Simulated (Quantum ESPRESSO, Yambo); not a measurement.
# Excitons of CdTe (F-43m) on ever denser meshes, part 4 of 4

How far does the k mesh set the exciton binding of CdTe (F-43m)?

Quantum ESPRESSO 7.5 and Yambo 5.3.0; PBE and many-body steps on it, plane waves. Known limits of the many-body steps: not at the basis limit; no spin-orbit coupling; coarse k mesh; bindings not settled in the k mesh.

So far. Step 16 (Triplet (no exchange term)): The lowest triplet lies at 1.418 eV; without spin-orbit coupling triplets are dark, so no spectrum is read. Step 17 (Empty states on the mesh, 10×10×10 mesh, 37 bands): On this mesh the gap is 0.770 eV.

### 19. k mesh (10×10×10)

This step: Bethe-Salpeter equation on PBE with a scissors shift, plane waves, norm-conserving pseudopotentials.

File bse12.in:

```
optics
bss
bse
em1s
dipoles
rim_cut
RandQpts= 1000000
RandGvec= 1 RL
Chimod= "HARTREE"
BSKmod= "SEX"
BSEmod= "resonant"
BSSmod= "d"
BSENGexx= 20 Ry
BSENGBlk= 4 Ry
% BSEQptR
 1 | 1 |
%
% BSEBands
 20 | 23 |
%
% BEnRange
 0 | 4 | eV
%
% BDmRange
 0.1 | 0.1 | eV
%
BEnSteps= 81
% BLongDir
 1 | 0 | 0 |
%
% BndsRnXs
 14 | 37 |
%
NGsBlkXs= 4 Ry
% LongDrXs
 1 | 1 | 1 |
%
% KfnQP_E
 0.762 | 1.0 | 1.0 |
%
WRbsWF
FFTGvecs= 42 Ry
```

Command:

```console
$ OMP_NUM_THREADS=1 mpirun -n 4 yambo -F bse12.in -J bse12 -C bse12 > bse12.log
```

What it wrote:

```text
 Yambo, version 5.3.0

 [02] CORE Variables Setup
 =========================

  [... cell, symmetries and grids as in the set-up ...]

  [02.05] Energies & Occupations
  ==============================

  [X] === General ===
  [X] Electronic Temperature                        :  0.000000  0.000000 [eV K]
  [X] Bosonic    Temperature                        :  0.000000  0.000000 [eV K]
  [X] Finite Temperature mode                       : no
  [X] El. density                                   :  0.64683E+24 [cm-3]
[...]
[08.01.04] Independent Particles properties @q1
   ===============================================

   ==========================================================

   [BSE] Exchange components :   725
   [BSE] Correlation components :    65   385

    [08.01.05.01] Screened interaction header I/O
    =============================================

    [08.01.05.02] Main kernel loop
    ==============================

    [08.01.05.03] Wave-Function Phases
    ==================================

    [BSE] WF phases found       :  81.82624 [o/o]

   [08.01.06] BSE solver(s) @q1
   ============================

   [08.01.07] Diago Solver @q1
   ===========================

 [11] Game Over & Game summary
```

This step gave:

```yaml
transitions_in_the_window: 3000
direct_gap_of_the_transition_levels: 1.532 eV
lowest_state: 1.432 eV
first_strong_exciton_over_a_fiftieth_of_the_strongest_listed: 1.432 eV
binding_of_the_lowest_state_below_the_direct_gap: 0.1007 eV
coulomb_term_of_one_mesh_cell: 0.1157 eV
```

The binding is 0.87 times the screened Coulomb term of one mesh cell (0.12 eV), so it is not shown settled.

The lowest state lies at 1.432 eV, 0.101 eV under the direct gap.

Field along x; broadening 0.1 eV; transition window only. Limits: finite bands, cutoff and mesh; no spin-orbit coupling; exciton not shown settled in the k mesh. Table of ε₂ by photon energy; read off at these points:

```tsv
photon energy (eV)	BSE	no electron-hole interaction
0.00	0.0952	0.0720
0.10	0.104	0.0777
0.20	0.114	0.0842
0.30	0.125	0.0918
0.45	0.148	0.106
0.55	0.168	0.118
0.65	0.194	0.134
0.75	0.229	0.154
0.85	0.278	0.181
0.95	0.354	0.220
1.10	0.587	0.324
1.20	0.969	0.466
1.30	2.02	0.774
1.40	4.71	1.62
1.45	5.04	2.56
1.50	3.67	3.81
1.60	1.67	2.97
1.75	1.01	0.990
1.85	1.06	0.728
1.95	1.43	0.710
2.05	2.55	0.879
2.15	5.80	1.42
2.20	7.11	2.02
2.25	5.88	3.08
2.40	2.54	3.28
2.50	2.73	1.78
2.60	4.59	1.60
2.70	6.49	2.34
2.80	8.08	3.42
2.90	8.31	4.52
3.05	8.94	4.65
3.15	14.3	4.15
3.25	11.7	6.58
3.35	9.50	8.45
3.45	7.17	8.50
3.55	8.10	7.24
3.70	10.2	6.55
3.75	10.9	6.66
3.80	10.2	6.95
3.90	7.21	9.38
4.00	5.52	10.2
```

### 20. Triplet (no exchange term)

bse13.in, as its differences from bse12.in of step 19:

```diff
@@ -12,3 +12,3 @@
 BSSmod= "d"
-BSENGexx= 20 Ry
+BSENGexx= 1 RL
 BSENGBlk= 4 Ry
```

Command:

```console
$ OMP_NUM_THREADS=1 mpirun -n 4 yambo -F bse13.in -J bse13,bse12_W -C bse13 > bse13.log
```

What it wrote:

```text
 Yambo, version 5.3.0

 [02] CORE Variables Setup
 =========================

  [... cell, symmetries and grids as in the set-up ...]

  [02.05] Energies & Occupations
  ==============================

  [X] === General ===
  [X] Electronic Temperature                        :  0.000000  0.000000 [eV K]
  [X] Bosonic    Temperature                        :  0.000000  0.000000 [eV K]
  [X] Finite Temperature mode                       : no
  [X] El. density                                   :  0.64683E+24 [cm-3]
[...]
[06] Dipoles
 ============

  [06.01] Setup: observables and procedures
  =========================================

  [WARNING] [r,Vnl^pseudo] included in position and velocity dipoles.

  [WARNING] In case H contains other non local terms, these are neglected

 [07] Static Dielectric Matrix
 =============================

    [08.01.05.02] Main kernel loop
    ==============================

    [08.01.05.03] Wave-Function Phases
    ==================================

    [BSE] WF phases found       :  81.82624 [o/o]

   [08.01.06] BSE solver(s) @q1
   ============================

   [08.01.07] Diago Solver @q1
   ===========================

 [11] Game Over & Game summary
```

The lowest triplet lies at 1.431 eV; without spin-orbit coupling triplets are dark, so no spectrum is read.

### 21. Spectrum in a wider window

File bse14.in:

```
optics
bss
bse
em1s
dipoles
rim_cut
RandQpts= 1000000
RandGvec= 1 RL
Chimod= "HARTREE"
BSKmod= "SEX"
BSEmod= "resonant"
BSSmod= "h"
BSENGexx= 20 Ry
BSENGBlk= 4 Ry
% BSEQptR
 1 | 1 |
%
% BSEBands
 20 | 27 |
%
% BEnRange
 0 | 7 | eV
%
% BDmRange
 0.1 | 0.1 | eV
%
BEnSteps= 141
% BLongDir
 1 | 0 | 0 |
%
% BndsRnXs
 14 | 37 |
%
NGsBlkXs= 4 Ry
% LongDrXs
 1 | 1 | 1 |
%
% KfnQP_E
 0.762 | 1.0 | 1.0 |
%
BSHayTrs= -0.02
FFTGvecs= 42 Ry
```

Command:

```console
$ OMP_NUM_THREADS=1 mpirun -n 4 yambo -F bse14.in -J bse14,bse12_W -C bse14 > bse14.log
```

What it wrote:

```text
 Yambo, version 5.3.0

 [02] CORE Variables Setup
 =========================

  [... cell, symmetries and grids as in the set-up ...]

  [02.05] Energies & Occupations
  ==============================

  [X] === General ===
  [X] Electronic Temperature                        :  0.000000  0.000000 [eV K]
  [X] Bosonic    Temperature                        :  0.000000  0.000000 [eV K]
  [X] Finite Temperature mode                       : no
  [X] El. density                                   :  0.64683E+24 [cm-3]
[...]
============================

   [08.01.07] Haydock Solver in the optics basis @q1 using the hermitian scheme
   ============================================================================

   Accuracy (requested)      : -0.020000 [o/o]

   [WARNING] [EPS_extend] Possible inaccuracy in the EPS prolungation

   [WARNING] [EPS_extend] Possible inaccuracy in the EPS prolungation

   [WARNING] [EPS_extend] Possible inaccuracy in the EPS prolungation

[...]
[WARNING] [EPS_extend] Possible inaccuracy in the EPS prolungation

   [WARNING] [EPS_extend] Possible inaccuracy in the EPS prolungation
   Iterations                :  132

 [11] Game Over & Game summary
```

Numbers from this step:

```
transitions in the window           : 15000
direct gap of the transition levels : 1.532 eV
```

The ε₂ has structure finer than the step of the table below, so its rows give means over 0.2 eV, whole bins alone (the curve runs from 0 to 7 eV). Peaks (eV: height): BSE 1.45: 5.25, 2.20: 7.74, 3.15: 16.1, 3.75: 12.4, 4.95: 14.0, 6.35: 8.21; no electron-hole interaction 1.55: 4.12, 2.35: 4.51, 3.45: 8.56, 3.95: 10.5, 5.20: 15.9, 6.60: 9.78.

Field along x; broadening 0.1 eV; transition window only. Limits: finite bands, cutoff and mesh; no spin-orbit coupling; exciton not shown settled in the k mesh. Table of ε₂ by photon energy; means over each step:

```tsv
photon energy (eV)	BSE	no electron-hole interaction
0.2	0.138	0.0993
0.4	0.167	0.117
0.6	0.211	0.143
0.8	0.290	0.186
1.0	0.469	0.271
1.2	1.16	0.517
1.4	4.12	1.91
1.6	2.05	2.91
1.8	1.16	0.912
2.0	2.30	0.840
2.2	6.21	2.35
2.4	3.17	3.32
2.6	5.22	1.81
2.8	8.74	3.50
3.0	9.85	4.67
3.2	14.2	5.50
3.4	9.40	8.40
3.6	10.1	6.85
3.8	10.9	7.51
4.0	6.58	9.80
4.2	5.99	6.86
4.4	9.57	6.06
4.6	11.3	8.46
4.8	11.6	10.6
5.0	12.6	10.2
5.2	8.12	14.6
5.4	6.98	12.9
5.6	5.96	11.9
5.8	5.02	11.1
6.0	4.43	8.20
6.2	4.77	5.61
6.4	7.72	6.73
6.6	5.41	9.35
6.8	5.02	7.06
```

### 22. The runs together

```tsv
run	mesh	transitions	broadening (eV)	direct gap (eV)	lowest state (eV)	binding (eV)	mesh cell's term (eV)	tallest peak (eV)	height
excitons	4×4×4	192	0.1	1.532	1.448	0.085	0.102	1.45	71.9
triplet (no exchange term)	4×4×4	192	0.1	1.532	1.433	0.099	0.102	-	-
k mesh (6×6×6)	6×6×6	648	0.1	1.532	1.418	0.114	0.133	1.40	20.9
triplet (no exchange term)	6×6×6	648	0.1	1.532	1.414	0.119	0.133	-	-
k mesh (8×8×8)	8×8×8	1536	0.1	1.532	1.420	0.113	0.130	3.05	18.4
triplet (no exchange term)	8×8×8	1536	0.1	1.532	1.418	0.115	0.130	-	-
k mesh (10×10×10)	10×10×10	3000	0.1	1.532	1.432	0.101	0.116	3.15	14.3
triplet (no exchange term)	10×10×10	3000	0.1	1.532	1.431	0.102	0.116	-	-
spectrum in a wider window	10×10×10	15000	0.1	1.532	-	-	-	3.15	16.1
```

### 23. What came out

```yaml
excitons: lowest state 1.448 eV (not settled in the k mesh)
triplet_no_exchange_term: lowest state 1.433 eV (not settled in the k mesh)
k_mesh_6x6x6: lowest state 1.418 eV (not settled in the k mesh)
triplet_no_exchange_term: lowest state 1.414 eV (not settled in the k mesh)
k_mesh_8x8x8: lowest state 1.420 eV (not settled in the k mesh)
triplet_no_exchange_term: lowest state 1.418 eV (not settled in the k mesh)
k_mesh_10x10x10: lowest state 1.432 eV (not settled in the k mesh)
triplet_no_exchange_term: lowest state 1.431 eV (not settled in the k mesh)
spectrum_in_a_wider_window: tallest peak 3.1 eV
```

**Reading.** On the 4×4×4 mesh the lowest exciton lies at 1.448 eV, 0.085 eV below the direct gap; one cell of the mesh carries a screened Coulomb term of 0.10 eV, so this binding is not shown settled. Between the two densest meshes the binding falls by 0.82 of the fall in the mesh cell's term (the screened Coulomb energy of a charge repeated on the supercell that the mesh stands for). The binding is still 0.9 times that term, so the mesh does not resolve the exciton and no limit can be drawn. Triplet (no exchange term), against «excitons (4×4×4)»: the lowest state moves by −0.015 eV (keys changed: BSENGexx). Triplets are dark. k mesh (6×6×6), against «excitons (4×4×4)»: the lowest state moves by −0.029 eV. Triplet (no exchange term), against «k mesh (6×6×6)»: the lowest state stays within 0.01 eV (keys changed: BSENGexx). Triplets are dark. k mesh (8×8×8), against «k mesh (6×6×6)»: the lowest state stays within 0.01 eV. Triplet (no exchange term), against «k mesh (8×8×8)»: the lowest state stays within 0.01 eV (keys changed: BSENGexx). Triplets are dark. k mesh (10×10×10), against «k mesh (8×8×8)»: the lowest state moves by +0.012 eV. Triplet (no exchange term), against «k mesh (10×10×10)»: the lowest state stays within 0.01 eV (keys changed: BSENGexx). Triplets are dark. Spectrum in a wider window, against «k mesh (10×10×10)»: the tallest peak stays (keys changed: BSEBands, BSSmod, BSHayTrs, BEnRange, BEnSteps and the band window). A rigid shift treats all transitions alike. In the G0W0 table the openings from the upper filled bands to the empty bands at the same k run from +0.66 to +0.76 eV (median +0.71), where the shift is +0.76 eV, so peaks stand off by such differences. Lines within a few meV of each other can be one level split by numerical noise, or distinct levels. Screening is static and electronic alone, and only transitions inside the band window count. The many-body steps are scalar-relativistic: spin-orbit coupling is not in them.

[Paths, hosts, dates, memory and timing lines, banners, echoed tables and standing remarks are left out of the program output.]

[Logs are printed without paths, hosts, clocks, repeated set-up lines and the standing remarks that a program may print on its own settings, such as how far it seeks lower states.]

[Runs of the session that timed out or met a known fault of the program may be left out.]

[Hosts, paths, dates, database ids (printed as entryN), source tags and the programs' standing remarks are cut or masked in the printed files.]
